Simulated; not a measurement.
# Direct or indirect: BeTe (F-43m)

```yaml
crystal:
  lattice:
    - [0.00000, 2.77000, 2.77000]
    - [2.77000, 0.00000, 2.77000]
    - [2.77000, 2.77000, 0.00000]
  atoms:
    - { symbol: Te, position: [0.75000, 0.75000, 0.75000] }
    - { symbol: Be, position: [0.00000, 0.00000, 0.00000] }
```

Method: PBE, independent particles, without spin-orbit coupling, line width 0.15 eV (Gaussian). The band structure gives a fundamental gap of 1.86 eV. The spectrum of vertical transitions near the edge:

| E (eV) | Im ε, E ∥ xyz |
| --- | --- |
| 1.38 | 0.00 |
| 1.50 | 0.00 |
| 1.62 | 0.00 |
| 1.74 | 0.00 |
| 1.86 | 0.00 |
| 1.98 | 0.00 |
| 2.10 | 0.00 |
| 2.22 | 0.00 |
| 2.34 | 0.00 |
| 2.46 | 0.00 |
| 2.58 | 0.00 |
| 2.70 | 0.00 |
| 2.82 | 0.00 |
| 2.94 | 0.00 |
| 3.06 | 0.00 |
| 3.18 | 0.00 |
| 3.30 | 0.00 |
| 3.42 | 0.10 |
| 3.54 | 0.68 |
| 3.66 | 2.08 |
| 3.78 | 3.82 |
| 3.90 | 5.49 |
| 4.02 | 7.07 |
| 4.14 | 8.63 |
| 4.26 | 10.39 |
| 4.38 | 12.46 |
| 4.50 | 14.53 |
| 4.62 | 16.44 |
| 4.74 | 18.61 |
| 4.86 | 22.16 |

Is the gap direct or indirect, and about where do vertical transitions set in?

Indirect, by the band path, whose least direct gap is 3.59 eV. The curves fit this: they stay near zero above 1.86 eV and rise only from about 3.6 eV, though a forbidden direct transition would look alike. Lines are broadened by 0.15 eV, which spreads the edge, and phonons, which would give weak absorption from the fundamental gap up, are left out.

What the underlying runs cost (PBE, BeTe, 2 atoms, k-mesh 7×7×7, cutoff 420 eV), all on 4 threads of AMD EPYC 9R14 (Zen 4), shared host:

| run | dense mesh | wall time |
| --- | --- | --- |
| SCF and bands | – | 0.65 s |
| SCF and optical response | 8×8×8 | 3.4 s |

[Logs are printed without paths, hosts, clocks, repeated set-up lines and the standing remarks that a program may print on its own settings, such as how far it seeks lower states.]
